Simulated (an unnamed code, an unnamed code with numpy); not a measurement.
**Electron–phonon renormalisation of the gap of Bi2Se3 (Paraguanajuatite)**

How does the gap of Bi2Se3 (Paraguanajuatite) change when the atoms vibrate? The cell was relaxed beforehand at this level; its volume lies 0.7 % under that of the starting entry.

Calculated with the unnamed code; DFT PBEsol, scalar-relativistic, plane waves, PAW.

Experimental background.

“Structural and magneto-transport studies of iron intercalated Bi2Se3 single crystals” (2020, arxiv:2002.03609) reports for Bi2Se3, rhombohedral tetradymite, by powder XRD, Rietveld refinement (melt-grown crystal, powdered, 300 K): lattice constant a (a, hexagonal setting) 4.1375 ± 0.0006 Å; lattice constant c (c, hexagonal setting) 28.6307 ± 0.0009 Å.

For Bi2Se3, rhombohedral alpha (bulk crystal), “Pressure-induced phase transition in Bi2Se3 at 3 GPa: electronic topological transition or not?” (2016, arxiv:1602.05854) quotes earlier work: band gap (bulk band gap, quoted from earlier experiment) about 0.35 eV [literature value quoted in passing; method, temperature and doping not given].

“Surface vibrational modes of the topological insulator Bi2Se3 observed by Raman spectroscopy” (2016, arxiv:1611.05926) reports for Bi2Se3, rhombohedral tetradymite, by polarized Raman, 532 nm (Bridgman single crystal cleaved in nitrogen): Raman mode (Eg(1) bulk phonon (summary table; running text gives 37)) 39 cm⁻¹ at 13 K [summary table value; running text gives 37 for the same mode]; Raman mode (A1g(1) bulk phonon (summary table; running text gives 72)) 75 cm⁻¹ at 13 K [summary table value; running text gives 72 for the same mode]; Raman mode (Eg(2) bulk phonon (summary table; running text gives 132)) 137 cm⁻¹ at 13 K [summary table value; running text gives 132 for the same mode]; Raman mode (A1g(2) bulk phonon (summary table; running text gives 174)) 180 cm⁻¹ at 13 K [summary table value; running text gives 174 for the same mode]; infrared mode (Eu(1) bulk phonon) 61 cm⁻¹ [literature value quoted from Ref. 37; measurement temperature not given here]; infrared mode (Eu(2) bulk phonon) 133 cm⁻¹ [literature value quoted from Ref. 37; measurement temperature not given here].

“Nuclear magnetic resonance as a probe of electronic states of Bi2Se3” (2013, arxiv:1304.6768) quotes from earlier work for Bi2Se3, rhombohedral tetradymite type (quoted from earlier work): effective mass (conduction electron effective mass from ARPES) 0.19 m0 [literature ARPES value used as input to the Pauli susceptibility; sample doping and …].

Most raw output is cut from this account.

## Step 1: Set-up

Symmetry: R-3m, No. 166, trigonal system. Conventional cell: a = 4.130 Å, b = 4.130 Å, c = 28.620 Å, α = 90.00°, β = 90.00°, γ = 120.00°. Nearest to Bi lie 6 Se at 2.85 to 3.06 Å. Nearest to Se lie 6 Bi at 3.06 Å. Nearest to Se lie 3 Bi at 2.85 Å. Farther neighbours and most contacts between anions are not listed.

Structure file:

```cif
data_structure
_symmetry_space_group_name_H-M 'R-3m:H'
_symmetry_Int_Tables_number 166
_cell_length_a 4.1303
_cell_length_b 4.1303
_cell_length_c 28.6197
_cell_angle_alpha 90.000
_cell_angle_beta 90.000
_cell_angle_gamma 120.000
_cell_volume 422.83
loop_
_atom_site_label
_atom_site_type_symbol
_atom_site_symmetry_multiplicity
_atom_site_Wyckoff_symbol
_atom_site_fract_x
_atom_site_fract_y
_atom_site_fract_z
_atom_site_occupancy
Bi1 Bi 6 c 0.66667 0.33333 0.73359 1
Se1 Se 3 a 0.00000 0.00000 0.00000 1
Se2 Se 6 c 0.33333 0.66667 0.87831 1
```

## Step 2: Tight relaxation

The runs that follow take small differences, which need a base closer to rest than an ordinary relaxation gives.

Input file input.yaml:

```yaml
crystal:
  lattice:
    - [2.0651702657, 1.1923266088, 9.5399065714]
    - [-2.0651702657, 1.1923266088, 9.5399065714]
    - [0.0, -2.3846532177, 9.5399065714]
  atoms:
    - { symbol: Bi, position: [0.4002584122, 0.4002584122, 0.4002584122] }
    - { symbol: Bi, position: [0.5997415878, 0.5997415878, 0.5997415878] }
    - { symbol: Se, position: [1.0, 0.0, 0.0] }
    - { symbol: Se, position: [0.2116390562, 0.2116390562, 0.2116390562] }
    - { symbol: Se, position: [0.7883609438, 0.7883609438, 0.7883609438] }
kpoints:
  mp_grid: { grid: [12, 12, 12] }
hamiltonian:
  xc: pbesol
scf:
  occupations: { method: gaussian, width: 0.01 }
output:
  forces: true
  stress: true
  eigenvalues: true
relax:
  adjacent_minimum: "off"
  f_tol: 0.001
  max_steps: 60
  cell: { stress_tol: 0.01 }
```

On the command line:

```console
$ dft run input.yaml --threads 16 --pin off --max-ram 61440MiB --backend cuda --events-out ev --progress --plain --runs-dir out
```

Run time: 6.8 s. Hardware: 1 × NVIDIA GB200 with 16 threads of Arm Neoverse V2, shared host; peak memory 1.2 GiB.

Little changed from the start: no atom moved by 0.005 Å and no cell edge by 0.1 %.

Numbers from this step:

```yaml
free_energy: -40758.5147 eV
pressure: -0.001330 GPa
energy_per_atom: -8151.7029 eV
volume_per_atom: 28.18 Å³
vbm_k: 0, 0, 0
cbm_k: 0, 0, 0
gap_on_the_ground_state_mesh: 0.1219 eV
direct_gap_on_the_ground_state_mesh: 0.1219 eV
```

## Step 3: Effective masses

Central differences along 13 directions give the curvature at each extremum. Two step lengths are used, which the caption names.

Input file input.yaml:

```yaml
crystal:
  lattice:
    - [2.06510873, 1.1922910811, 9.53835432]
    - [-2.06510873, 1.1922910811, 9.53835432]
    - [0.0, -2.3845821623, 9.53835432]
  atoms:
    - { symbol: Bi, position: [0.4002414184, 0.4002414184, 0.4002414184] }
    - { symbol: Bi, position: [0.5997585816, 0.5997585816, 0.5997585816] }
    - { symbol: Se, position: [1.0, 0.0, 0.0] }
    - { symbol: Se, position: [0.2116489415, 0.2116489415, 0.2116489415] }
    - { symbol: Se, position: [0.7883510585, 0.7883510585, 0.7883510585] }
kpoints:
  mp_grid: { grid: [12, 12, 12] }
hamiltonian:
  xc: pbesol
scf:
  occupations: { method: gaussian, width: 0.01 }
  n_extra_bands: 11
output:
  eigenvalues: true
  eigenstates:
    kpoints:
      - [0.0, 0.0, 0.0]
      - [0.002629378, -0.002629378, 0.0]
      - [0.001518072, 0.001518072, -0.003036144]
      - [0.01214461, 0.01214461, 0.01214461]
      - [0.00293269, -0.000785812, -0.002146878]
      - [0.000785812, -0.00293269, 0.002146878]
      - [0.010446787, 0.006728285, 0.008587536]
      - [-0.006728285, -0.010446787, -0.008587536]
      [... 257 more points cut here ...]
checkpoint:
  read: start.run
  write: ck
  compress: false
  write_wavefunctions: false
  write_every: 100000
```

It took 2.6 s on 1 × NVIDIA GB200 with 16 threads; peak memory 1.3 GiB.

Numbers from this step:

| Quantity | Value |
| --- | --- |
| gap | 0.1219 eV |
| least direct gap at the extrema | 0.1219 eV |

Principal masses from central differences at 0.008 and 0.03 1/Å; none where several bands meet, where no mass tensor could be fitted or where the gap at the point is too small for a parabola; further search points (duplicates, points on the flank of a listed extremum, points without a mass tensor) are left out. Band extrema:

```csv
band,point,k1,k2,k3,valleys in the zone,degeneracy,E - E_VBM (eV),direct gap there (eV),m1 (m_e),m2 (m_e),m3 (m_e),DOS mass of one valley (m_e),conductivity mass (m_e),non-parabolicity (1/eV)
conduction,"(0,0,0)",0,0,0,1,1,0.1219,0.1219,0.0786,0.0897,0.0897,0.0859,0.0857,3.9
conduction,"(0.18,0.18,0.49)",0.1818,0.1818,0.4856,6,1,0.7278,1.064,0.107,0.152,0.542,0.207,0.169,1.1
conduction,"(0,0,-0.5)",0,0,-0.5,3,1,0.7606,1.34,0.0955,0.15,3.77,0.378,0.173,0.99
valence,"(0,0,0)",0,0,0,1,1,0,0.1219,0.078,0.143,0.143,0.117,0.112,5.8
```

Cartesian directions of the cell. Directional masses, by row:

| band | point | branch from the edge | offset from the edge (eV) | m along 100 (m_e) | m along 010 (m_e) | m along 001 (m_e) | m along 110 (m_e) | m along 101 (m_e) | m along 011 (m_e) | m along 111 (m_e) |
| --- | --- | --- | --- | --- | --- | --- | --- | --- | --- | --- |
| conduction | (0,0,0) | 1 | 0 | 0.0896 | 0.0896 | 0.0783 | 0.0896 | 0.0839 | 0.0841 | 0.0856 |
| conduction | (0.18,0.18,0.49) | 1 | 0 | 0.107 | 0.509 | 0.155 | 0.177 | 0.127 | 0.289 | 0.184 |
| conduction | (0,0,-0.5) | 1 | 0 | 0.0954 | 2.4 | 0.154 | 0.183 | 0.118 | 0.404 | 0.195 |
| valence | (0,0,0) | 1 | 0 | 0.143 | 0.143 | 0.0777 | 0.143 | 0.101 | 0.101 | 0.112 |

The refined gap is 0.122 eV, within a few meV of the value on the ground-state mesh. Spin–orbit coupling is left out, and with these heavy atoms it can move the edges and change the masses.

## Step 4: Phonons, q mesh 2×2×2

The force constants come from the linear response of the density to a displacement.

input.yaml, the sections that differ from step 3:

```yaml
scf:
  occupations: { method: fixed }
output:
  eigenvalues: true
phonons:
  method: dfpt
  qmesh: [2, 2, 2]
  temperatures: { t_max: 1000, t_step: 50 }
  qpath:
    path:
      - [[0.0, 0.0, 0.0], [0.5, 0.0, 0.0], [0.5, 0.17708328, -0.17708328]]
      - [[0.82291672, 0.5, 0.17708328], [0.5, 0.5, 0.5], [0.0, 0.0, 0.0], [0.33854164, 0.0, -0.33854164]]
      - [[0.66145836, 0.33854164, 0.0], [0.5, 0.5, 0.0], [0.66145836, 0.66145836, 0.17708328], [0.5, 0.5, 0.5]]
    npoints: 10
# crystal, kpoints, hamiltonian: as in step 3
# checkpoint: removed
```

Wall time 98 s (1 × NVIDIA GB200 with 16 threads); peak memory 12 GiB; 11 min of CPU time.

This step gave:

```yaml
eps_static_absent: rigid_motions_undeclared
lowest_frequency_on_the_path: 0 cm⁻¹
zero_point_energy: 0.09425 eV/cell
point_group: -3m
unstable_on_mesh: no
share_of_imaginary_modes: 0
highest_frequency_on_the_path_or_at_a_solved_wavevector: 177.9 cm⁻¹
mean_frequency: 101.4 cm⁻¹
mean_sound_speed: 1.801 km/s
debye_temperature_second_moment: 203 K, from the second moment of the spectrum
logarithmic_mean_frequency: 91.3 cm⁻¹
```

LO-TO term included. The phonon branches at the labelled points (cm⁻¹):

```
    point  branch 1  branch 2  branch 3  branch 4  branch 12  branch 13  branch 14  branch 15
        Γ         0         0         0        42        143        155        165        176
  halfway        36        43        46        51        140        148        159        164
        L        40        44        56        56        132        141        152        159
  halfway        42        52        55        59        130        137        147        153
       B1        46        47        60        60        130        131        145        146
jump to B        46        47        60        60        130        131        145        146
  halfway        43        44        51        51        144        144        157        160
        Z        17        17        25        40        137        154        174        178
  halfway        13        13        17        41        136        154        172        177
        Γ         0         0         0        42        137        154        170        176
  halfway        39        48        50        52        138        148        155        158
        X        46        47        60        60        130        131        145        146
jump to Q        46        47        60        60        130        131        145        146
  halfway        43        52        55        58        133        137        148        154
        F        41        46        55        55        134        142        153        160
  halfway        41        46        55        55        134        142        153        160
       P1        41        45        55        56        134        142        153        159
  halfway        39        43        46        48        141        147        161        164
        Z        17        17        25        40        137        154        174        178
```

Tetrahedra on 18 18 18, mean over bins of 2 cm⁻¹. The phonon density of states by wavenumber; read off at these points:

wavenumber (cm⁻¹), phonon density of states (1/cm⁻¹/cell) and a bar:
```
      1.0      0.000 
      7.0      0.001 
     13.0      0.003 
     19.0      0.009 #
     25.0      0.016 ##
     31.0      0.022 ##
     37.0      0.036 ####
     43.0      0.179 ##################
     45.0      0.217 ######################
     51.0      0.215 ######################
     57.0      0.150 ###############
     63.0      0.029 ###
     69.0      0.147 ###############
     75.0      0.034 ###
     81.0      0.028 ###
     85.0      0.182 ###################
     87.0      0.052 #####
     93.0      0.011 #
     99.0      0.064 #######
    105.0      0.123 ############
    111.0      0.068 #######
    117.0      0.168 #################
    123.0      0.154 ################
    129.0      0.256 ##########################
    131.0      0.295 ##############################
    137.0      0.123 #############
    141.0      0.181 ##################
    143.0      0.089 #########
    149.0      0.114 ############
    155.0      0.097 ##########
    161.0      0.096 ##########
    167.0      0.030 ###
    173.0      0.015 ##
    179.0      0.000
```

The highest branch reaches 178 cm⁻¹ on this path, at Z. No branch goes imaginary on this path.

## Step 5: Reference at rest, 40 atoms

The undisplaced cell with the same mesh and settings, so that errors cancel in the differences.

System of this step: Bi2Se3 (Paraguanajuatite). Symmetry: R-3m, No. 166, trigonal system. The conventional cell has a = 4.130 Å, b = 4.130 Å, c = 28.615 Å, α = 90.00°, β = 90.00°, γ = 120.00°. Bi has 6 Se at 2.85 to 3.06 Å nearest. Nearest to Se lie 6 Bi at 3.06 Å. Nearest to Se lie 3 Bi at 2.85 Å. Farther neighbours and most contacts between anions are not listed.

Input file input.yaml:

```yaml
crystal:
  lattice:
    - [4.1302174599, 2.3845821623, 19.07670864]
    - [-4.1302174599, 2.3845821623, 19.07670864]
    - [0.0, -4.7691643246, 19.07670864]
  atoms:
    - { symbol: Bi, position: [0.2001207092, 0.2001207092, 0.2001207092] }
    - { symbol: Bi, position: [0.7001207092, 0.2001207092, 0.2001207092] }
    - { symbol: Bi, position: [0.2001207092, 0.7001207092, 0.2001207092] }
    - { symbol: Bi, position: [0.7001207092, 0.7001207092, 0.2001207092] }
    - { symbol: Bi, position: [0.2001207092, 0.2001207092, 0.7001207092] }
    - { symbol: Bi, position: [0.7001207092, 0.2001207092, 0.7001207092] }
    - { symbol: Bi, position: [0.2001207092, 0.7001207092, 0.7001207092] }
    - { symbol: Bi, position: [0.7001207092, 0.7001207092, 0.7001207092] }
[... 28 atom lines left out ...]
    - { symbol: Se, position: [0.3941755292, 0.3941755292, 0.8941755292] }
    - { symbol: Se, position: [0.8941755292, 0.3941755292, 0.8941755292] }
    - { symbol: Se, position: [0.3941755292, 0.8941755292, 0.8941755292] }
    - { symbol: Se, position: [0.8941755292, 0.8941755292, 0.8941755292] }
kpoints:
  mp_grid: { grid: [3, 3, 3] }
hamiltonian:
  xc: pbesol
scf:
  occupations: { method: gaussian, width: 0.01 }
  n_extra_bands: 10
output:
  stress: true
  eigenvalues: true
  eigenstates: { kpoints: [[0.0, 0.0, 0.0], [0.0, 0.0, 0.0]] }
```

Wall time 3.9 s (1 × NVIDIA GB200 with 16 threads); peak memory 1.6 GiB; 5.9 s of CPU time.

Numbers from this step:

```
free energy     : -326068.1436 eV
pressure        : -0.03675 GPa
energy per atom : -8151.7036 eV
```

From the run's Fermi level; bands 1 to 312 are filled. Levels at the listed points:

```
k1  k2  k3  band 310 (eV)  band 311 (eV)  band 312 (eV)  band 313 (eV)  band 314 (eV)  band 315 (eV)
 0   0   0        -0.6409        -0.5906         -0.065          0.065         0.5507         0.7014
 0   0   0        -0.6409        -0.5906         -0.065          0.065         0.5507         0.7014
```

The run ends at a pressure of -0.04 GPa.

## Step 6: Displaced supercell, sign 1

All modes are displaced at once by their r.m.s. amplitudes at 0 K with random signs.

Input file input.yaml:

```yaml
crystal:
  lattice:
    - [4.1302174599, 2.3845821623, 19.07670864]
    - [-4.1302174599, 2.3845821623, 19.07670864]
    - [0.0, -4.7691643246, 19.07670864]
  atoms:
    - { symbol: Bi, position: [0.1998278168, 0.2002629931, 0.1969659005] }
    - { symbol: Bi, position: [0.6953004049, 0.1993668823, 0.2049640625] }
    - { symbol: Bi, position: [0.1950372661, 0.7095983867, 0.196811198] }
    - { symbol: Bi, position: [0.7076490896, 0.6972069081, 0.1981707264] }
    - { symbol: Bi, position: [0.1961672189, 0.201696343, 0.7035956109] }
    - { symbol: Bi, position: [0.7023752525, 0.1969154214, 0.7025834012] }
    - { symbol: Bi, position: [0.1956529176, 0.7037823522, 0.698464216] }
    - { symbol: Bi, position: [0.6972263569, 0.7086353224, 0.6966366079] }
[... 28 atom lines left out ...]
    - { symbol: Se, position: [0.3809409408, 0.3963170258, 0.9009960776] }
    - { symbol: Se, position: [0.8963423391, 0.3925932963, 0.892486899] }
    - { symbol: Se, position: [0.3921363049, 0.90179457, 0.8893654509] }
    - { symbol: Se, position: [0.8934721356, 0.9004724517, 0.8906766901] }
kpoints:
  mp_grid: { grid: [3, 3, 3] }
hamiltonian:
  xc: pbesol
scf:
  occupations: { method: gaussian, width: 0.01 }
  n_extra_bands: 10
output:
  stress: true
  eigenvalues: true
  eigenstates: { kpoints: [[0.0, 0.0, 0.0], [0.0, 0.0, 0.0]] }
```

The job ended after 5.6 s (1 × NVIDIA GB200 with 16 threads; peak memory 1.8 GiB).

Numbers from this step:

```
free energy     : -326067.7920 eV
pressure        : -0.1310 GPa
energy per atom : -8151.6948 eV
```

From the run's Fermi level; bands 1 to 312 are filled. Levels at the listed points:

```csv
k1,k2,k3,band 310 (eV),band 311 (eV),band 312 (eV),band 313 (eV),band 314 (eV),band 315 (eV)
0,0,0,-0.603,-0.6002,-0.0644,0.0644,0.5794,0.6548
0,0,0,-0.603,-0.6002,-0.0644,0.0644,0.5794,0.6548
```

The run ends at a pressure of -0.13 GPa.

## Step 7: Displaced supercell, sign -1

The mirror configuration, which cancels the odd orders.

Input file input.yaml:

```yaml
crystal:
  lattice:
    - [4.1302174599, 2.3845821623, 19.07670864]
    - [-4.1302174599, 2.3845821623, 19.07670864]
    - [0.0, -4.7691643246, 19.07670864]
  atoms:
    - { symbol: Bi, position: [0.2004136016, 0.1999784253, 0.2032755179] }
    - { symbol: Bi, position: [0.7049410135, 0.2008745361, 0.1952773559] }
    - { symbol: Bi, position: [0.2052041523, 0.6906430317, 0.2034302204] }
    - { symbol: Bi, position: [0.6925923288, 0.7030345103, 0.202070692] }
    - { symbol: Bi, position: [0.2040741995, 0.1985450754, 0.6966458075] }
    - { symbol: Bi, position: [0.6978661659, 0.203325997, 0.6976580172] }
    - { symbol: Bi, position: [0.2045885008, 0.6964590662, 0.7017772024] }
    - { symbol: Bi, position: [0.7030150615, 0.691606096, 0.7036048105] }
[... 28 atom lines left out ...]
    - { symbol: Se, position: [0.4074101177, 0.3920340327, 0.8873549809] }
    - { symbol: Se, position: [0.8920087194, 0.3957577622, 0.8958641595] }
    - { symbol: Se, position: [0.3962147536, 0.8865564885, 0.8989856076] }
    - { symbol: Se, position: [0.8948789229, 0.8878786068, 0.8976743684] }
kpoints:
  mp_grid: { grid: [3, 3, 3] }
hamiltonian:
  xc: pbesol
scf:
  occupations: { method: gaussian, width: 0.01 }
  n_extra_bands: 10
output:
  stress: true
  eigenvalues: true
  eigenstates: { kpoints: [[0.0, 0.0, 0.0], [0.0, 0.0, 0.0]] }
```

Wall time 6.6 s (1 × NVIDIA GB200 with 16 threads); peak memory 1.7 GiB.

Numbers from this step:

* free energy: -326067.7571 eV
* pressure: 0.3548 GPa
* energy per atom: -8151.6939 eV

The run ends at a pressure of 0.35 GPa.

## Step 8: The gap's renormalisation, supercell 2×2×2, supercell k mesh 3×3×3

Each thermal configuration displaces all atoms of the supercell along all modes at once, with r.m.s. amplitudes and random signs, and is paired with its mirror image. A pair's edges are averaged and taken against the cell at rest. The pairs give the spread. Only the first pair of displaced runs is shown.

This step: DFT PBEsol, scalar-relativistic, plane waves, PAW (unnamed code with numpy post-processing).

Numbers from this step:

| Quantity | Value |
| --- | --- |
| gap at rest | 0.1301 eV |
| modes left out | 0 |
| atoms | 40 |
| zero point renormalisation | 20 meV |

Fixed cell; edges from the mean electrostatic potential; means over the degenerate sets; no Froehlich term for waves longer than the supercell. Renormalisation, by row:

| T (K) | pairs of lines | gap shift (meV) | standard error (meV) | valence edge (meV) | conduction edge (meV) | potential energy (meV/atom) | harmonic value (meV/atom) | pressure change (GPa) |
| --- | --- | --- | --- | --- | --- | --- | --- | --- |
| 0 | 4 | 20 | 3.7 | -10.6 | 9.4 | 9.21 | 9.18 | 0.16 |
| 300 | 4 | 66.3 | 11.6 | -36.3 | 30 | 39.37 | 38.68 | 0.63 |
| 600 | 4 | 106 | 21.2 | -56.4 | 49.6 | 78.9 | 76.05 | 1.24 |

Electron-phonon part at fixed cell. Table of gap by temperature:

| temperature (K) | gap (eV) |
| --- | --- |
| 0 | 0.150 |
| 300 | 0.196 |
| 600 | 0.236 |

(Part 1 of 3 ends here.)

[Launcher and loader lines and one remark on files are left out of these logs.]

[Logs are printed without paths, hosts, clocks, repeated set-up lines and the standing remarks that a program may print on its own settings, such as how far it seeks lower states.]

[Hosts, paths, dates, database ids (printed as entryN), source tags and the programs' standing remarks are cut or masked in the printed files.]
